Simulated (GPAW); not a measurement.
# Core-hole calculation of the Cu K edge in CrCuO2 (R-3m)

How does the Cu K edge of CrCuO2 (R-3m) move when the bonds are compressed or stretched?

Calculated with GPAW 26.7.0; X-ray absorption from dipole matrix elements to empty bands, plane-wave PAW LDA+U.

## 1. Starting point

Symmetry: R-3m, No. 166, trigonal system. The conventional cell has a = 2.973 Å, b = 2.973 Å, c = 17.100 Å, α = 90.00°, β = 90.00°, γ = 120.00°. Nearest to Cu lie 2 O at 1.85 Å. Nearest to Cr lie 6 O at 1.99 Å. Nearest to O lie 1 Cu at 1.85 Å and 3 Cr at 1.99 Å. Farther neighbours and most contacts between anions are not listed.

## 2. Ground state of the crystal

A plain self-consistent run shows whether there is a gap and which moments survive; both decide the set-up of the core-hole run.

Contents of scf.py:

```python
import numpy as np
from ase import Atoms
from ase.parallel import parprint, paropen
from gpaw import GPAW, PW, FermiDirac, Mixer, MixerDif, setup_paths
from gpaw.test import gen
setup_paths.insert(0, '.')
gen('Cu', name='nch1s', xcname='LDA', corehole=(1, 0, 0), write_xml=True)
from gpaw.mpi import world
world.barrier()

atoms = Atoms('CuCrO2',
    cell=[[1.4867, 0.85834665, 5.7],
     [-1.4867, 0.85834665, 5.7],
     [0, -1.71669329, 5.7]],
    scaled_positions=[[0, 0, 0],
     [0.5, 0.5, 0.5],
     [0.89208, 0.89208, 0.89208],
     [0.10792, 0.10792, 0.10792]],
    magmoms=[1.0, -3.0, 0.0, 0.0],
    pbc=True)
atoms.calc = calc = GPAW(legacy_gpaw=True, mode=PW(500), xc='LDA', setups={'Cr': ':d,3.7', 'Cu': ':d,5', 0: 'nch1s:d,5'},
    kpts={'size': (10, 10, 10), 'gamma': True}, occupations=FermiDirac(0.05),
    charge=0, mixer=MixerDif(0.05, 8, 50), maxiter=150,
    convergence={'density': 0.0001}, txt='scf.txt')
energy = atoms.get_potential_energy() + calc.get_reference_energy()
ef = calc.get_fermi_level()
out = dict(energy=energy, fermi=ef, forces=atoms.get_forces().tolist(), magmoms=atoms.get_magnetic_moments().tolist())
parprint(f'all-electron energy {energy:.4f} eV, Fermi level {ef:.4f} eV')
ev = np.array([[calc.get_eigenvalues(k, s) for k in range(len(calc.get_ibz_k_points()))] for s in range(calc.get_number_of_spins())])
out['homo'], out['lumo'], out['counts'] = ev[ev < ef].max(), ev[ev > ef].min(), sorted(set((ev < ef).sum((0, 2)).tolist()))
out['filled'] = (ev[:, 0] < ef).sum(1).tolist()
import json
with paropen('out.json', 'w') as f:
    json.dump(out, f)
```

Command:

```
> OMP_NUM_THREADS=1 mpirun -n 2 gpaw python scf.py
```

Numbers of over 12 decimals in the logs are rounded to 6 here.

Log:

```text
Input parameters:
  convergence: {density: 0.0001}
  kpts: {gamma: True,
         size: (10, 10, 10)}
  maxiter: 150
  mixer: {backend: pulay,
          beta: 0.05,
          method: difference,
          nmaxold: 8,
          weight: 50}
  mode: {ecut: 500.0,
         name: pw}
  occupations: {fixmagmom: False,
                name: fermi-dirac,
                width: 0.05}
  setups: {0: nch1s:d,5,
           Cr: :d,3.7,
           Cu: :d,5}

Initialize ...

[... PAW data sets ...]

Reference energy: -77533.596551  # eV

Spin-polarized calculation.
Initial magnetic moment: -2.000000

[... convergence settings ...]
Symmetries present (total): 4
  [... symmetry matrices ...]

1000 k-points: 10 x 10 x 10 Monkhorst-Pack grid + [1/20,1/20,1/20]
282 k-points in the irreducible part of the Brillouin zone
       k-points in crystal coordinates                weights
   0:     0.00000000    0.00000000    0.00000000          1/1000
   1:     0.00000000    0.00000000    0.10000000          2/1000
   2:     0.00000000    0.00000000    0.20000000          2/1000
   3:     0.00000000    0.00000000    0.30000000          2/1000
   4:     0.00000000    0.00000000    0.40000000          2/1000
   5:     0.00000000    0.00000000    0.50000000          1/1000
   6:     0.10000000   -0.10000000    0.00000000          2/1000
   7:     0.10000000   -0.10000000    0.10000000          4/1000
   8:     0.10000000   -0.10000000    0.20000000          4/1000
   9:     0.10000000   -0.10000000    0.30000000          4/1000
          ...
 281:     0.50000000    0.50000000    0.50000000          1/1000

Wave functions: Plane wave expansion
  Cutoff energy: 500.000 eV
  Number of coefficients (min, max): 1094, 1140
  Pulay-stress correction: 0.000000 eV/Ang^3 (de/decut=0.000000)
  Using FFTW library
  Wavefunction extrapolation:
    Improved wavefunction reuse through dual PAW basis

Occupation numbers: Fermi-Dirac:
  width: 0.0500  # eV

Eigensolver
   Davidson(niter=2)

Densities:
  Coarse grid: 32*32*32 grid
  Fine grid: 64*64*64 grid
  Total Charge: 0.000000

Density mixing:
  Method: difference
  Backend: pulay
  Linear mixing parameter: 0.05
  old densities: 8
  Width of damping distribution: 1.1
  Damping of long wavelength oscillations: 50

[... Hamiltonian set-up ...]
Number of atoms: 4
Number of atomic orbitals: 26
Number of bands in calculation: 23
Number of valence electrons: 29
Bands to converge: occupied

... initialized

Initializing position-dependent things.

Density initialized from atomic densities
Creating initial wave functions:
  23 bands from LCAO basis set

       O

       Cr

       O

       Cu

Atomic positions and initial magnetic moments

Positions:
   0 Cu     0.000000    0.000000    0.000000    ( 0.0000,  0.0000,  1.0000)
   1 Cr     0.000000    0.000000    8.550000    ( 0.0000,  0.0000, -3.0000)
   2 O      0.000000    0.000000   15.254568    ( 0.0000,  0.0000,  0.0000)
   3 O     -0.000000    0.000000    1.845432    ( 0.0000,  0.0000,  0.0000)

Unit cell:
           periodic     x           y           z      points  spacing
  1. axis:    yes    1.486700    0.858347    5.700000    32     0.0796
  2. axis:    yes   -1.486700    0.858347    5.700000    32     0.0796
  3. axis:    yes    0.000000   -1.716693    5.700000    32     0.0796

  Lengths:   5.952901   5.952901   5.952901
  Angles:   28.924700  28.924700  28.924700

Effective grid spacing dv^(1/3) = 0.1100

iter:   1   -30.967302                   -1.9946
iter:   2   -30.830140   -0.90  -1.10    -2.9483
iter:   3   -30.758329   -1.42  -1.14    -2.9859
iter:   4   -30.254480   -0.71  -1.19    -3.0012
iter:   5   -30.425765   -1.73  -1.57    -3.0004
iter:   6   -30.515647   -2.38  -1.40    -3.0002
iter:   7   -30.326782   -1.28  -1.52    -3.0000
iter:   8   -30.328932   -2.76  -1.96    -3.0000
iter:   9   -30.318256c  -3.08  -2.23    -3.0000
iter:  10   -30.315925c  -3.26  -2.63    -3.0000
iter:  11   -30.317987c  -3.74  -2.77    -3.0000
iter:  12   -30.317252c  -3.69  -2.92    -3.0000
iter:  13   -30.317594c  -4.30  -3.27    -3.0000
iter:  14   -30.317333c  -4.43  -3.32    -3.0000
iter:  15   -30.317325c  -5.11  -4.09c   -3.0000
iter:  16   -30.317330c  -5.41  -4.15c   -3.0000
iter:  17   -30.317327c  -5.75  -4.00    -3.0000
iter:  18   -30.317327c  -6.03  -4.29c   -3.0000
iter:  19   -30.317328c  -6.25  -4.88c   -3.0000
iter:  20   -30.317328c  -6.49  -4.80c   -3.0000
iter:  21   -30.317329c  -6.83  -4.83c   -3.0000
iter:  22   -30.317329c  -7.09  -4.82c   -3.0000
iter:  23   -30.317329c  -7.36  -4.79c   -3.0000
iter:  24   -30.317329c  -7.50c -4.78c   -3.0000

Converged after 24 iterations.

Dipole moment: (0.000000, 0.000000, -0.000000) |e|*Ang

Total magnetic moment: (0.000000, 0.000000, -3.000000)
Local magnetic moments:
   0 Cu ( 0.000000,  0.000000, -0.009194)
   1 Cr ( 0.000000,  0.000000, -2.868628)
   2 O  ( 0.000000,  0.000000,  0.025348)
   3 O  ( 0.000000,  0.000000,  0.025348)

Energy contributions relative to reference atoms: (reference = -77533.596551)

Kinetic:        +19.802323
Potential:      -23.839959
External:        +0.000000
XC:             -26.427173
Entropy (-ST):   -0.000000
Local:           +0.147481
SIC:             +0.000000
--------------------------
Free energy:    -30.317329
Extrapolated:   -30.317329

Spin contamination: 0.090091 electrons
Showing only first 2 kpts
                      Up                     Down
 Kpt  Band  Eigenvalues  Occupancy  Eigenvalues  Occupancy
  0    12      3.66068    1.00000      3.57438    1.00000
  0    13      7.98690    0.00000      3.58101    1.00000
  0    14      9.43383    0.00000      3.66831    1.00000
  0    15      9.43430    0.00000      3.66837    1.00000

  1    12      3.72499    1.00000      3.39155    1.00000
  1    13      8.13542    0.00000      3.41036    1.00000
  1    14      9.40109    0.00000      3.82670    1.00000
  1    15      9.59957    0.00000      4.04966    1.00000

Fermi level: 6.52657

Gap: 2.078 eV
Transition (v -> c):
  (s=1, k=248, n=15, [0.50, 0.20, -0.20]) -> (s=1, k=198, n=16, [0.40, 0.10, 0.40])
Direct/indirect transitions are different
Direct gap: 2.756 eV
Transition at: (s=1, k=245, n=15, [0.50, 0.10, 0.50])

Forces in eV/Ang:
  0 Cu    0.00000    0.00000    0.00000
  1 Cr    0.00000    0.00000    0.00000
  2 O     0.00000   -0.00443    0.19244
  3 O     0.00000    0.00443   -0.19244
Scalar-relativistic atomic LDA calculation for Cu (Copper, Z=29)
Core hole in 1s state (1s occupation: 2.0)
600 radial gridpoints.
|------------------------------------------------|
|------------------------------------------------|
[... the atom generator's iteration count ...]

Energy contributions:
-------------------------
Kinetic:    +1675.285700
XC:           -64.895881
Potential:  -3262.312180
-------------------------
Total:      -1651.922361

state      eigenvalue         ekin         rmax
-----------------------------------------------
1s^2.0 :  -324.467727   418.664247        0.034
2s^2.0 :   -38.956231    78.634526        0.197
2p^6.0 :   -33.679353    76.825479        0.158
3s^2.0 :    -4.193271    17.288793        0.614
3p^6.0 :    -2.647366    15.189343        0.619
3d^10.0:    -0.195673     9.285239        0.600
4s^1.0 :    -0.178486     1.169252        2.257
4p^0.0 :    -0.028757     0.396770        3.504
-----------------------------------------------
(units: Bohr and Hartree)

Generating PAW setup
Kinetic energy of the core from tauc = 1596.294566
Cutoffs:
rc(s)=2.200
rc(p)=2.200
rc(d)=2.000
rc(vbar)=1.800
rc(comp)=2.000
rc(nct)=2.200

Kinetic energy of the core states: 1581.264061
Charge: 0.0
Core electrons: 18.0
Valence electrons: 11.0
Pseudo-core charge: 0.387458
Shape function alpha=2.500
Pseudo-electron charge 4.216968
state    eigenvalue         norm
--------------------------------
4s(1) :    -0.178486     1.057125
*s    :     0.821514
4p(0) :    -0.028757     1.001617
*p    :     0.971243
3d(10):    -0.195673     0.277238
*d    :     0.804327
--------------------------------

Diagonalizing with gridspacing h=0.050

state   all-electron     PAW
-------------------------------
4s:      -0.178486    -0.178572
4p:      -0.028757    -0.028678
3d:      -0.195673    -0.196155
*f:                    0.071609
-------------------------------
all-electron energy -77563.9139 eV, Fermi level 6.5266 eV
```

Run time: 7.7 min. Hardware: 2 MPI ranks of Arm Neoverse V1, shared host; peak memory 0.63 GiB; 15 min of CPU time.

The mesh shows a gap of 2.08 eV, so the hole is first treated in a charged cell, without the excited electron.

Site moments (μB): -0.01, -2.87, 0.03, 0.03.

## 3. Supercell without a hole, the energy reference

The photon energy needs a difference of total energies, so the cell and mesh of the coming hole run are first run without a hole.

scf.py: that of step 2 with these lines changed.

```diff
@@ -10,14 +10,26 @@
 
-atoms = Atoms('CuCrO2',
-    cell=[[1.4867, 0.85834665, 5.7],
-     [-1.4867, 0.85834665, 5.7],
-     [0, -1.71669329, 5.7]],
+atoms = Atoms('Cu4Cr4O8',
+    cell=[[-2.9734, 5.15007987, 0],
+     [-2.9734, -5.15007987, 0],
+     [0, 3.43338658, 5.7]],
     scaled_positions=[[0, 0, 0],
+     [0, 0.5, 0],
+     [0.5, 0.5, 0],
+     [0.5, 0, 0],
      [0.5, 0.5, 0.5],
-     [0.89208, 0.89208, 0.89208],
-     [0.10792, 0.10792, 0.10792]],
-    magmoms=[1.0, -3.0, 0.0, 0.0],
+     [0.5, 0, 0.5],
+     [0, 0, 0.5],
+     [0, 0.5, 0.5],
+     [0.10792, 0.89208, 0.67624],
+     [0.10792, 0.39208, 0.67624],
+     [0.60792, 0.39208, 0.67624],
+     [0.60792, 0.89208, 0.67624],
+     [0.89208, 0.10792, 0.32376],
+     [0.89208, 0.60792, 0.32376],
+     [0.39208, 0.60792, 0.32376],
+     [0.39208, 0.10792, 0.32376]],
+    magmoms=[1.0, 1.0, 1.0, 1.0, -3.0, -3.0, -3.0, -3.0, 0.0, 0.0, 0.0, 0.0, 0.0, 0.0, 0.0, 0.0],
     pbc=True)
 atoms.calc = calc = GPAW(legacy_gpaw=True, mode=PW(500), xc='LDA', setups={'Cr': ':d,3.7', 'Cu': ':d,5', 0: 'nch1s:d,5'},
-    kpts={'size': (10, 10, 10), 'gamma': True}, occupations=FermiDirac(0.05),
+    kpts={'size': (3, 3, 3), 'gamma': True}, occupations=FermiDirac(0.02),
     charge=0, mixer=MixerDif(0.05, 8, 50), maxiter=150,
```

Log:

```text
Input parameters:
  convergence: {density: 0.0001}
  kpts: {gamma: True,
         size: (3, 3, 3)}
  maxiter: 150
  mixer: {backend: pulay,
          beta: 0.05,
          method: difference,
          nmaxold: 8,
          weight: 50}
  mode: {ecut: 500.0,
         name: pw}
  occupations: {fixmagmom: False,
                name: fermi-dirac,
                width: 0.02}
  setups: {0: nch1s:d,5,
           Cr: :d,3.7,
[...]
*s    :     0.821514
4p(0) :    -0.028757     1.001617
*p    :     0.971243
3d(10):    -0.195673     0.277238
*d    :     0.804327
--------------------------------

Diagonalizing with gridspacing h=0.050

state   all-electron     PAW
-------------------------------
4s:      -0.178486    -0.178572
4p:      -0.028757    -0.028678
3d:      -0.195673    -0.196155
*f:                    0.071609
-------------------------------
all-electron energy -310255.6577 eV, Fermi level 6.0937 eV
[key lines of the parts left out:]
Converged after 34 iterations.
Dipole moment: (0.000000, -0.000000, 0.000000) |e|*Ang
Free energy:   -121.271468
Fermi level: 6.09373
```

Run time: 3.7 min. Hardware: 2 MPI ranks; peak memory 0.54 GiB; 7.5 min of CPU time.

Reference energy: -310255.658 eV with the cores included.

(Continued in part 2 of 3.)

[Banner, clock and machine lines of the logs are left out without a mark of their own.]

[Logs are printed without paths, hosts, clocks, repeated set-up lines and the standing remarks that a program may print on its own settings, such as how far it seeks lower states.]

[Hosts, paths, dates, database ids (printed as entryN), source tags and the programs' standing remarks are cut or masked in the printed files.]

[Lists of maxima count a maximum above −3 eV only where it reaches 4 % of the highest in the window and stands out from its surroundings by 2 % of it (1.5 % where it reaches 55 %); shoulders and weaker maxima are passed over, and of the rest the first, up to two pre-edge ones and the few strongest are named.]
